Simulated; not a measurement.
# MnPt: Hubbard U from linear response

Aim: a Hubbard U for Mn in MnPt from linear response, and how it converges.

Program: an electronic-structure code. Level of theory: functionals named at each step; plane waves, collinear spin, no spin–orbit coupling. Results are calculated unless marked as measured.

## (1) Set-up

The structure is tetragonal, space group P4/mmm (No. 123). The conventional cell has a = 2.830 Å, b = 2.830 Å, c = 3.660 Å, α = 90.00°, β = 90.00°, γ = 90.00°. Nearest to Mn lie 8 Pt at 2.71 Å and 4 Mn at 2.83 Å. Nearest to Pt lie 8 Mn at 2.71 Å and 4 Pt at 2.83 Å. Farther neighbours are not listed.

## (2) Choosing the state

The response depends on the magnetic state, so a state is chosen first.

3 starts were run under PBE; the lowest per atom is taken, and its run is shown. Energies are taken at zero occupation width.

File input.yaml:

```yaml
crystal:
  lattice:
    - [5.66, 0.0, 0.0]
    - [2.83, 2.83, 0.0]
    - [0.0, 0.0, 3.66]
  atoms:
    - { symbol: Mn, position: [0.0, 0.0, 0.0], spin: 3.5 }
    - { symbol: Mn, position: [0.5, 0.0, 0.0], spin: -3.5 }
    - { symbol: Pt, position: [0.0, 0.5, 0.5] }
    - { symbol: Pt, position: [0.5, 0.5, 0.5] }
magnetization:
  spin_polarized: true
kpoints:
  mp_grid: { grid: [14, 14, 11] }
hamiltonian:
  xc: pbe
scf:
  occupations: { method: fermi_dirac, width: 0.09 }
output:
  eigenvalues: true
```

The run is started by

```
dft run input.yaml --threads 4 --pin off --max-ram 8192MiB --backend cpu --events-out ev --progress --plain --runs-dir out
```

Numbers of over 12 decimals in the logs are rounded to 6 here.

Output:

```text
Engine: dft, aarch64-unknown-linux-gnu
Pseudopotentials: kind: paw
Pseudopotential: Mn, paw, valence charge 15, recommended cutoff 420 eV (normal), Mn.paw
Pseudopotential: Pt, paw, valence charge 18, recommended cutoff 420 eV (normal), Pt.paw
Functional definition: PBE
  parameter kappa = 0.804
  parameter beta = 0.066725
  exchange = pbe_x(kappa = kappa, mu = beta*pi^2/3)
  correlation = pbe_c(beta = beta)
Crystal: 4 atoms, lattice volume = 58.625 Å³
Basis set: ecut = 420 eV, 1117 PW (Γ)
Bands: 44, of which v1, the nominal top of the filled ones, is band 33 counted from 1 (32 counted from 0)
Symmetry: 16 space group operations
Space group: P4/mmm (ITA 123), of the structure as read, at distance tolerance 3.9e-5 Å
Magnetic group: BNS 123.349 (UNI 1009), of the structure as read, at distance tolerance 3.9e-5 Å
k-points: 216 of 2156
Non-local potential: Mn, projectors of the file, l = 0: 3, l = 1: 2, l = 2: 3, l = 3: 1
Non-local potential: Pt, projectors of the file, l = 0: 3, l = 1: 2, l = 2: 2, l = 3: 1
PAW form: soft (Blöchl's): semilocal exchange-correlation on the pseudo side does not see the compensation charge
PAW one-centre angular grid: Mn, 590 points (default); XC on 64 Gauss nodes
PAW one-centre angular grid: Pt, 590 points (default); XC on 64 Gauss nodes
Initial density: superposition of atomic densities (chi_scale 0.1, normalization cell)
Starting moments: Σ|m| = 7 μB on 2 of 4 sites
Starting magnetic order: antiferromagnet; a translation exchanges its spin sublattices: spin-degenerate at every k-point
Initial wavefunctions: pseudopotential atomic-orbital guess
[...]
SCF 1 converged in 11 iterations: F = -32845.630772 eV  dr2 = 5.48e-9
[...]
SCF converged after 11 iterations
Magnetization: 0.0000 μB (33.0000 up, 33.0000 down)
Absolute magnetization: 7.8559 μB (∫|ρ↑−ρ↓|, with the PAW one-centre terms)
Spin contamination: 4.0657 ħ² per cell (⟨S²⟩ above its minimum at these occupations)
Per-site moments (μB) at R_I (Å): [(3.698906, 1.118579), (-3.698906, 1.118579), (3.064444103924381e-16, 1.118579), (-3.064444103924381e-16, 1.118579)]
Free energy (F): -32845.630772 eV
Harris-Foulkes:  -32845.630772 eV  (|F-HF|=4.95e-9)
Internal energy: -32845.612686 eV  (E = F + TS)
E sigma→0 (E₀):  -32845.621729 eV
Entropy (-TS):   -0.018086 eV (-4.522 meV/atom)
Fermi energy:    19.835354 eV
--- Per-component energies (eV) ---
  E_band       = -746.409952
  E_kinetic    = 1877.591580
  E_local      = -6676.914940  (includes V_loc(G=0)·N_el)
  E_nonlocal   = 889.844034
  E_hartree    = 2619.739257
  E_xc         = -750.205071
  E_vxc        = -895.651532  (∫ρ·V_xc dr)
  E_paw        = -21512.576427  (= ΣΔE_a)
  E_vpaw       = -1180.757389  (= ΣTr[D̂ρ^β])
  E_aug_tail   = 0.000361  (compensation charges beyond the density's cutoff)
  E_ewald      = -9293.091481
  E_smearing   = -0.018086  (= −TS)
  E_closure    = 0.000000  (closes the sum)
  Σ components = -32845.630772   (vs F -32845.630772, Δ=0.00e0)
--- Band table (eV; the first three rows and the last of 432) ---
  k-point 0 ↑: bands = [... 29 lower, 19.3306, 19.3306, 19.7411, 20.6957, 20.6957, 21.1678, 21.1777, 21.4542, ... 7 higher]
  k-point 1 ↑: bands = [... 29 lower, 18.9805, 18.9805, 19.7418, 20.7218, 20.7218, 21.1158, 21.1632, 21.3240, ... 7 higher]
  k-point 2 ↑: bands = [... 29 lower, 18.3444, 18.8474, 19.7435, 20.5341, 20.5548, 20.5548, 20.9593, 21.1258, ... 7 higher]
  k-point 215 ↓: bands = [... 29 lower, 17.3661, 17.7545, 17.8379, 18.1738, 20.4293, 20.4746, 20.6677, 20.9114, ... 7 higher]
```

Run time: 11 s. Hardware: 4 threads of Arm Neoverse V2, shared host; peak memory 0.94 GiB; 43 s of CPU time.

| start | atoms | final state | energy (meV an atom) |
| --- | --- | --- | --- |
| parallel + | 2 | ferromagnetic | 174.9 |
| compensated q=(0,1/2,1/2) +− | 4 | antiferromagnetic | 149.9 |
| compensated q=(1/2,1/2,0) +− | 4 | antiferromagnetic | 0.0 |

Spin moment in the sphere by atom:

| atom | spin moment in the sphere (μB) |
| --- | --- |
| Mn1 | 3.70 |
| Mn2 | -3.70 |
| Pt3 | 0.00 |
| Pt4 | 0.00 |

Spin density of the compensated q=(0,1/2,1/2) +− start:

Spin density in the ac plane at fractional y = 0.000, with atoms of Mn and Pt within 0.2 Å of it.

Ten even steps from '0' (0.0 e/Å³) to '9' (7.6 e/Å³):
```
763100000000136
331000000000013
110000000000001
000000000000000
000000000000000
000000000000000
000000000000000
000000000000000
000000000000000
000000000000000
000000000000000
000000000000000
000000000000000
000000000000000
000000000000000
000000000000000
000000000000000
000000000000000
000000000000000
000000000000000
110000000000001
331000000000013
763100000000136
984100000000148
```
Columns run along a (2.8 Å), rows up along c (4.6 Å). Atoms in or near the plane, at fractional coordinates: Mn at (0.00, 0.00), Pt at (0.50, 0.50).

## (3) PBE

A run without U, to see what the plain functional makes of this start.

input.yaml, the sections that differ from step 2:

```yaml
crystal:
  lattice:
    - [5.66, 0.0, 0.0]
    - [2.83, 2.83, 0.0]
    - [0.0, 0.0, 3.66]
  atoms:
    - { symbol: Mn, position: [0.0, 0.0, 0.0], spin: 4.1 }
    - { symbol: Mn, position: [0.5, 0.0, 0.0], spin: -4.1 }
    - { symbol: Pt, position: [0.0, 0.5, 0.5] }
    - { symbol: Pt, position: [0.5, 0.5, 0.5] }
scf:
  occupations: { method: fermi_dirac, width: 0.1 }
# magnetization, kpoints, hamiltonian, output: as in step 2
```

Output:

```text
[...]
Crystal: 4 atoms, lattice volume = 58.625 Å³
Basis set: ecut = 420 eV, 1117 PW (Γ)
Bands: 45, of which v1, the nominal top of the filled ones, is band 33 counted from 1 (32 counted from 0)
Symmetry: 16 space group operations
[...]
k-points: 216 of 2156
[...]
Starting moments: Σ|m| = 8.2 μB on 2 of 4 sites
[...]
SCF iter   1: F=—  HF=-32846.348302 eV  |F-HF|=—  |Δ(HF+E_count)|=         —  Δρ=5.26e-2 (↑5.26e-2 ↓5.26e-2)  dr2=7.27e0  dr2_m=2.12e-1  M=0.000 μB ∫|m|=7.413 μB  β_m=0.30  ethr=3.10e-3  ⟨swp⟩=4.9  Hψ=31279  notcnv=0  defer=183
[...]
SCF iter  12: F=-32845.632997 eV  HF=-32845.632997 eV  |F-HF|=2.18e-11  |Δ(HF+E_count)|=  2.91e-10  Δρ=1.64e-7 (↑1.64e-7 ↓1.64e-7)  dr2=5.47e-11  dr2_m=9.52e-13  M=0.000 μB ∫|m|=7.846 μB  ethr=3.11e-12  ⟨swp⟩=7.1  Hψ=33046  notcnv=0
SCF 1 converged in 12 iterations: F = -32845.632997 eV  dr2 = 5.47e-11
[...]
SCF converged after 12 iterations
Magnetization: 0.0000 μB (33.0000 up, 33.0000 down)
Absolute magnetization: 7.8531 μB (∫|ρ↑−ρ↓|, with the PAW one-centre terms)
[...]
Per-site moments (μB) at R_I (Å): [(3.697586, 1.118579), (-3.697586, 1.118579), (-5.447362520637746e-16, 1.118579), (5.447362520637746e-16, 1.118579)]
Free energy (F): -32845.632997 eV
[...]
Internal energy: -32845.608487 eV  (E = F + TS)
E sigma→0 (E₀):  -32845.620742 eV
Entropy (-TS):   -0.024511 eV (-6.128 meV/atom)
Fermi energy:    19.824352 eV
[...]
--- Band table (eV; the first three rows and the last of 432) ---
  k-point 0 ↑: bands = [... 29 lower, 19.3318, 19.3318, 19.7401, 20.6958, 20.6958, 21.1681, 21.1791, 21.4550, ... 8 higher]
  k-point 1 ↑: bands = [... 29 lower, 18.9815, 18.9815, 19.7408, 20.7221, 20.7221, 21.1161, 21.1646, 21.3247, ... 8 higher]
  k-point 2 ↑: bands = [... 29 lower, 18.3453, 18.8477, 19.7425, 20.5343, 20.5553, 20.5553, 20.9597, 21.1272, ... 8 higher]
  k-point 215 ↓: bands = [... 29 lower, 17.3661, 17.7557, 17.8391, 18.1741, 20.4303, 20.4750, 20.6688, 20.9123, ... 8 higher]
```

It took 12 s on 4 threads; peak memory 0.94 GiB.

This step gave:

- magnetization: 0 μB
- final state: antiferromagnetic
- largest moment: 3.698 μB

## (4) PBE, one cell

The cheapest recipe shifts the site in the one cell.

Edit input.yaml of step 3 so:

```diff
@@ -13,5 +13,8 @@
 kpoints:
-  mp_grid: { grid: [14, 14, 11] }
+  mp_grid: { grid: [10, 10, 8] }
 hamiltonian:
   xc: pbe
+  hubbard:
+    sites: [{ species: Mn, l: d, u_eff: linear-response }]
+    projectors: ortho-atomic
 scf:
```

Output:

```text
[...]
davidson cushion auto → off  (block headroom 12 ≥ Hubbard manifold empty extent 5; pin scf.eigensolver.cushion to override)
LR-U cycle 1: input U_eff = [0.000, 0.000] eV
Crystal: 4 atoms, lattice volume = 58.625 Å³
Basis set: ecut = 420 eV, 1117 PW (Γ)
Bands: 45, of which v1, the nominal top of the filled ones, is band 33 counted from 1 (32 counted from 0)
Symmetry: 16 space group operations
[...]
k-points: 105 of 800
[...]
Starting moments: Σ|m| = 8.2 μB on 2 of 4 sites
[...]
iter 1 solved again at ethr=4.03e-2 eV; its pass at ethr=1.00e-1 eV (dr2=2.66e1 eV) is discarded
[...]
SCF iter   6: F=—  HF=-32845.616772 eV  |F-HF|=—  |Δ(HF+E_count)|=   2.16e-3  Δρ=1.51e-3 (↑1.51e-3 ↓1.51e-3)  dr2=3.79e-3  dr2_m=6.21e-4  M=0.000 μB ∫|m|=7.839 μB  β_m=0.30  ethr=5.47e-5  ⟨swp⟩=3.3  Hψ=10449  notcnv=0  defer=4
[...]
spin-set hold released at iteration 6 (site moments contracting): the magnetisation degrees of freedom join the quasi-Newton model from the next iteration; the mixer history was flushed
SCF iter   7: F=—  HF=-32845.625077 eV  |F-HF|=—  |Δ(HF+E_count)|=   8.31e-3  Δρ=1.20e-3 (↑1.20e-3 ↓1.20e-3)  dr2=4.17e-4  dr2_m=5.57e-4  M=0.000 μB ∫|m|=7.836 μB  β_m=0.60  ethr=5.74e-6  ⟨swp⟩=3.1  Hψ=9066  notcnv=0  defer=2
[...]
SCF iter  16: F=-32845.634014 eV  HF=-32845.634014 eV  |F-HF|=0.00e0  |Δ(HF+E_count)|=  1.46e-11  Δρ=4.73e-8 (↑4.73e-8 ↓4.73e-8)  dr2=4.74e-12  dr2_m=2.81e-13  M=0.000 μB ∫|m|=7.844 μB  ethr=1.65e-12 (applied; sched 1.00e-12)  ⟨swp⟩=2.7  Hψ=8543  notcnv=0
SCF 1 converged in 16 iterations: F = -32845.634014 eV  dr2 = 4.74e-12
[...]
Starting moments: Σ|m| = 8.2 μB on 2 of 4 sites; this step starts from the density that it was given
[...]
the translation (0.5, 0, 0) carries every atom to within crystal.symmetry.tolerance of an atom of its element with the starting moment reversed, but both spin channels are solved: the Hamiltonian holds a term that the translation does not carry onto itself
[...]
SCF 2 converged in 11 iterations: F = -32845.563778 eV  dr2 = 4.26e-13
[...]
SCF 3 converged in 11 iterations: F = -32845.704274 eV  dr2 = 4.52e-13
[...]
LR-U cycle 1: largest |computed − input| of the U and V asked for = 4.1957 eV
LR-U result after 1 cycle(s), on one cell, whose images are shifted too, at d_alpha = 0.0125 eV:
  orbit [0]: n₀ = 5.6198, χ₀ = -0.4936 eV⁻¹, χ = -0.1598 eV⁻¹, U = 4.196 eV, projected Ū = 4.196 eV over the magnetic orbit of site 0 (written back: yes)
[...]
Signs of the perturbation — the screened responses to the two lie 0.03 % off their mean on orbit [0]
[...]
SCF 4 converged in 12 iterations: F = -32842.629622 eV  dr2 = 1.35e-8
SCF converged after 12 iterations
Magnetization: 0.0000 μB (33.0000 up, 33.0000 down)
Absolute magnetization: 9.1458 μB (∫|ρ↑−ρ↓|, with the PAW one-centre terms)
[...]
Per-site moments (μB) at R_I (Å): [(4.296450, 1.118579), (-4.296450, 1.118579), (3.925183367754236e-16, 1.118579), (-3.925183367754236e-16, 1.118579)]
Free energy (F): -32842.629622 eV
[...]
Internal energy: -32842.609209 eV  (E = F + TS)
E sigma→0 (E₀):  -32842.619415 eV
Entropy (-TS):   -0.020413 eV (-5.103 meV/atom)
Fermi energy:    20.053983 eV
[...]
--- Band table (eV; the first three rows and the last of 210) ---
  k-point 0 ↑: bands = [... 29 lower, 18.6873, 18.9875, 20.1524, 20.6979, 20.6979, 22.5427, 22.5485, 22.8759, ... 8 higher]
  k-point 1 ↑: bands = [... 29 lower, 18.2937, 18.9644, 20.1537, 21.0890, 21.0890, 21.5011, 22.4581, 22.8367, ... 8 higher]
  k-point 2 ↑: bands = [... 29 lower, 17.8164, 18.9097, 19.6647, 20.1568, 21.3798, 21.3798, 22.1771, 22.7455, ... 8 higher]
  k-point 104 ↓: bands = [... 29 lower, 17.1664, 17.5114, 17.6442, 18.8832, 19.8506, 20.9845, 22.0783, 22.4099, ... 8 higher]
Occupation matrices written to <dir>
```

It took 28 s on 4 threads; peak memory 0.85 GiB.

The response of each shell:

| site | electrons | χ₀ (1/eV) | χ (1/eV) | U (eV) |
| --- | --- | --- | --- | --- |
| Mn1 | 5.620 | -0.4936 | -0.1598 | 4.20 |
| Mn2 | 5.620 | -0.4936 | -0.1598 | 4.20 |

For Mn1 the on-site elements alone give 1/χ₀ − 1/χ = 4.23 eV, the inverses of the full matrices 4.08 eV, and the program reports 4.20 eV, after an interpolation towards a dense mesh that it makes on unshifted meshes and on single cells of several shells. The state, moments and gap printed next belong to the closing SCF at this U.

Numbers from this step:

```
magnetization  : 0 μB
final state    : antiferromagnetic
largest moment : 4.296 μB
```

U on Mn is 4.20 eV. All images of the site are shifted together here, so the value is not converged.

## (5) PBE, q-mesh 2×2×2

A mesh of wavevectors stands for a supercell in which the shifted site is farther from its images.

Edit input.yaml of step 4 so:

```diff
@@ -19,2 +19,3 @@
     projectors: ortho-atomic
+    lr: { qmesh: [2, 2, 2] }
 scf:
```

Output:

```text
[...]
LR-U cycle 1: input U_eff = [0.000, 0.000] eV
Crystal: 4 atoms, lattice volume = 58.625 Å³
Basis set: ecut = 420 eV, 1117 PW (Γ)
Bands: 45, of which v1, the nominal top of the filled ones, is band 33 counted from 1 (32 counted from 0)
Symmetry: 16 space group operations
[...]
k-points: 105 of 800
[...]
Starting moments: Σ|m| = 8.2 μB on 2 of 4 sites
[...]
SCF iter  16: F=-32845.634014 eV  HF=-32845.634014 eV  |F-HF|=0.00e0  |Δ(HF+E_count)|=  1.46e-11  Δρ=4.73e-8 (↑4.73e-8 ↓4.73e-8)  dr2=4.74e-12  dr2_m=2.81e-13  M=0.000 μB ∫|m|=7.844 μB  ethr=1.65e-12 (applied; sched 1.00e-12)  ⟨swp⟩=2.7  Hψ=8543  notcnv=0
SCF 1 converged in 16 iterations: F = -32845.634014 eV  dr2 = 4.74e-12
[...]
LR-U reference ψ shed before the perturbed-orbit SCFs — 0.16 GiB of wavefunction and exchange-operator storage released
NSCF: frozen V_eff on 105 k-points
[...]
DFPT response loops at q = (-0.5, 0, 0) (fractional): preconditioner auto → Kerker (q_TF=auto, 2.783 Å⁻¹) (partly filled bands, converged f_vac=0.000); β = 1.00, the filter's whole step (`scf.mixing.beta` (0.30) is not read by the response loops under this deck's `scf.mixing.preconditioner`; to damp them name `kerker` or `kerker_dos`, under which they read `scf.mixing.beta`, and type it under 1.00, their step now; both keys bind the ground state too); Broyden in place of MSR1
[...]
LR-U cycle 1: largest |computed − input| of the U and V asked for = 4.2867 eV
LR-U result after 1 cycle(s), on the 2×2×2 q mesh at shift [0, 0, 0]:
[...]
q = [0.0000, 0.0000, 0.0000], weight 0.1250: sites [0] shifted on 105 pairs of k-points with 45 bands, 8 passes, the loops' stops and last bands leave some 6.7e-5 eV⁻¹ in χ
[...]
SCF 2 converged in 12 iterations: F = -32842.582797 eV  dr2 = 1.27e-8
SCF converged after 12 iterations
Magnetization: 0.0000 μB (33.0000 up, 33.0000 down)
Absolute magnetization: 9.1618 μB (∫|ρ↑−ρ↓|, with the PAW one-centre terms)
[...]
Per-site moments (μB) at R_I (Å): [(4.303839, 1.118579), (-4.303839, 1.118579), (-4.048649669472881e-16, 1.118579), (4.048649669472881e-16, 1.118579)]
Free energy (F): -32842.582797 eV
[...]
Internal energy: -32842.562215 eV  (E = F + TS)
E sigma→0 (E₀):  -32842.572506 eV
Entropy (-TS):   -0.020582 eV (-5.145 meV/atom)
Fermi energy:    20.058672 eV
[...]
--- Band table (eV; the first three rows and the last of 210) ---
  k-point 0 ↑: bands = [... 29 lower, 18.6815, 18.9923, 20.1602, 20.6977, 20.6977, 22.5429, 22.5780, 22.9144, ... 8 higher]
  k-point 1 ↑: bands = [... 29 lower, 18.2918, 18.9697, 20.1615, 21.0945, 21.0945, 21.5030, 22.4879, 22.8751, ... 8 higher]
  k-point 2 ↑: bands = [... 29 lower, 17.8205, 18.9163, 19.6664, 20.1646, 21.4017, 21.4017, 22.2079, 22.7835, ... 8 higher]
  k-point 104 ↓: bands = [... 29 lower, 17.1635, 17.5173, 17.6512, 18.8978, 19.8431, 20.9823, 22.1159, 22.4477, ... 8 higher]
Occupation matrices written to <dir>
```

Run time: 3.9 min. Hardware: 4 threads; peak memory 1.7 GiB; 16 min of CPU time.

Site by site:

| site | electrons | χ₀ (1/eV) | χ (1/eV) | U (eV) |
| --- | --- | --- | --- | --- |
| Mn1 | 5.620 | -0.5750 | -0.1658 | 4.29 |
| Mn2 | 5.620 | -0.5750 | -0.1658 | 4.29 |

For Mn1 the on-site elements alone give 1/χ₀ − 1/χ = 4.29 eV, the inverses of the full matrices 4.28 eV, and the program reports 4.29 eV, after an interpolation towards a dense mesh that it makes on unshifted meshes and on single cells of several shells. The state, moments and gap printed next belong to the closing SCF at this U.

Numbers from this step:

| Property | Result |
| --- | --- |
| magnetization | 0 μB |
| final state | antiferromagnetic |
| largest moment | 4.304 μB |

U on Mn is 4.29 eV here against 4.20 eV (+2 %) in the run that differs in the way the response is sampled alone (PBE, one cell), at 8.5 times its CPU time.

## (6) PBE, q-mesh 2×2×2

This input is changed on purpose, to see how the response run answers a poor choice.

Edit input.yaml of step 5 so:

```diff
@@ -13,3 +13,3 @@
 kpoints:
-  mp_grid: { grid: [10, 10, 8] }
+  mp_grid: { grid: [14, 14, 12] }
 hamiltonian:
@@ -20,4 +20,6 @@
     lr: { qmesh: [2, 2, 2] }
+    lr_supercell: 2
 scf:
   occupations: { method: fermi_dirac, width: 0.1 }
+  max_iter: 100
 output:
```

Output:

```text
Error: hamiltonian.hubbard.lr.qmesh with hamiltonian.hubbard.lr_supercell — the two are ways to one end, a shift with its images far off; keep one of them
```

It took 0.02 s on 4 threads; peak memory 0.031 GiB.

The input was rejected at the start.

The program's message: “Error: hamiltonian.hubbard.lr.qmesh with hamiltonian.hubbard.lr_supercell — the two are ways to one end, a shift with its images far off; keep one of them”

The fault put into the input: a supercell beside a q mesh.

## (7) PBE, shifted q-mesh 2×2×2

A mesh of wavevectors stands for a supercell in which the shifted site is farther from its images; shifted off q = 0, it leaves out the wavevector at which all images move together.

input.yaml, the sections that differ from step 6:

```yaml
kpoints:
  mp_grid: { grid: [12, 12, 8] }
hamiltonian:
  xc: pbe
  hubbard:
    sites: [{ species: Mn, l: d, u_eff: linear-response }]
    projectors: ortho-atomic
    lr: { qmesh: [2, 2, 2], qmesh_shift: [0.5, 0.5, 0.5] }
scf:
  occupations: { method: fermi_dirac, width: 0.1 }
# crystal, magnetization, output: as in step 6
```

Output:

```text
[...]
LR-U cycle 1: input U_eff = [0.000, 0.000] eV
Crystal: 4 atoms, lattice volume = 58.625 Å³
Basis set: ecut = 420 eV, 1117 PW (Γ)
Bands: 45, of which v1, the nominal top of the filled ones, is band 33 counted from 1 (32 counted from 0)
Symmetry: 16 space group operations
[...]
k-points: 140 of 1152
[...]
Starting moments: Σ|m| = 8.2 μB on 2 of 4 sites
[...]
k-point 1 ↑: bands = [... 29 lower, 18.2915, 18.9719, 20.1645, 21.0959, 21.0959, 21.5035, 22.4952, 22.8853, ... 8 higher]
  k-point 2 ↑: bands = [... 29 lower, 17.8220, 18.9188, 19.6668, 20.1676, 21.4076, 21.4076, 22.2153, 22.7936, ... 8 higher]
  k-point 139 ↓: bands = [... 29 lower, 17.1634, 17.5194, 17.6532, 18.9012, 19.8411, 20.9816, 22.1261, 22.4578, ... 8 higher]
Occupation matrices written to <dir>
[key lines of the parts left out:]
SCF converged after 12 iterations
Magnetization: 0.0000 μB (33.0000 up, 33.0000 down)
Free energy (F): -32842.569423 eV
Fermi energy:    20.061495 eV
```

Run time: 6.9 min. Hardware: 4 threads; peak memory 4.7 GiB.

The response of each shell:

| site | electrons | χ₀ (1/eV) | χ (1/eV) | U (eV) |
| --- | --- | --- | --- | --- |
| Mn1 | 5.619 | -0.5815 | -0.1660 | 4.31 |
| Mn2 | 5.619 | -0.5815 | -0.1660 | 4.31 |

For Mn1 the on-site elements alone give 1/χ₀ − 1/χ = 4.30 eV, the inverses of the full matrices 4.31 eV, and the program reports 4.31 eV. The state, moments and gap printed next belong to the closing SCF at this U.

This step gave:

| Property | Result |
| --- | --- |
| magnetization | 0 μB |
| final state | antiferromagnetic |
| largest moment | 4.306 μB |

U on Mn is 4.31 eV here against 4.29 eV (+0.6 %) in the run that differs in the way the response is sampled and in its k-mesh (PBE, q-mesh 2×2×2), at 1.8 times its CPU time. Only one of the two values carries the program's interpolation, which is part of the difference.

[end of part 1 of 2]

[Logs and program files are shortened in this print: banners, set-up blocks, solver, clock and traceback lines can be left out without a mark of their own.]

[Logs are printed without paths, hosts, clocks, repeated set-up lines and the standing remarks that a program may print on its own settings, such as how far it seeks lower states.]

[Hosts, paths, dates, database ids (printed as entryN), source tags and the programs' standing remarks are cut or masked in the printed files.]

[Where a cell is said to come from a database of computed structures, the database is the Materials Project.]
